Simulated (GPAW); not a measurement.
Two runs on RbCl (Fm-3m).

Symmetry: Fm-3m, No. 225, cubic system. Conventional cell: a = 6.579 Å, b = 6.579 Å, c = 6.579 Å, α = 90.00°, β = 90.00°, γ = 90.00°. Nearest to Rb lie 6 Cl at 3.29 Å. Nearest to Cl lie 6 Rb at 3.29 Å. Farther neighbours and most contacts between anions are not listed.

```xyz
2
Lattice="0.0000 3.2895 3.2895 3.2895 0.0000 3.2895 3.2895 3.2895 0.0000" Properties=species:S:1:pos:R:3 pbc="T T T"
Rb    0.0000    0.0000    0.0000
Cl    3.2895    3.2895    3.2895
```

The cell and positions come from the Crystallography Open Database and are kept as given unless a step says otherwise.

The first (GPAW, G0W0 on PBE, PAW, 4×4×4 mesh, 374 bands, screening to 175 eV, Godby-Needs plasmon pole) moved the gap on the mesh from 5.01 eV to 7.70 eV.

What gap does the second give (GPAW, G0W0 with rALDA vertex on PBE, PAW, 4×4×4 mesh, 173 bands, screening to 105 eV, Godby-Needs plasmon pole)?

7.68 eV, that is −0.03 eV from the first. 

These stock PAW sets were not made for GW.

In the G0W0 with rALDA vertex run levels were corrected at 1 k point alone, so a gap called «on the mesh» is the least over those, and an edge elsewhere would be missed.

Wall times in the study that this comes from, which may hold more runs than are used here (GPAW, PBE, RbCl, 2 atoms, k-mesh 4×4×4, cutoff 450 eV), all on 4 MPI ranks of Intel Xeon Platinum 8488C (Sapphire Rapids), shared host:

| run | bands | screening cutoff | frequencies | wall time |
| --- | --- | --- | --- | --- |
| states at fixed density | 384 | – | – | 8.2 s |
| GW | 374 | 175 eV | plasmon pole | 17 min |
| GW | 173 | 105 eV | plasmon pole | 3 min |

Each time is that of one step. Some steps read the files of earlier runs, which need not all be listed here.

[Paths, hosts, dates, memory and timing lines, banners, echoed tables and standing remarks are left out of the program output.]

[Logs are printed without paths, hosts, clocks, repeated set-up lines and the standing remarks that a program may print on its own settings, such as how far it seeks lower states.]

[Runs of the session that timed out or met a known fault of the program may be left out.]

[Hosts, paths, dates, database ids (printed as entryN), source tags and the programs' standing remarks are cut or masked in the printed files.]
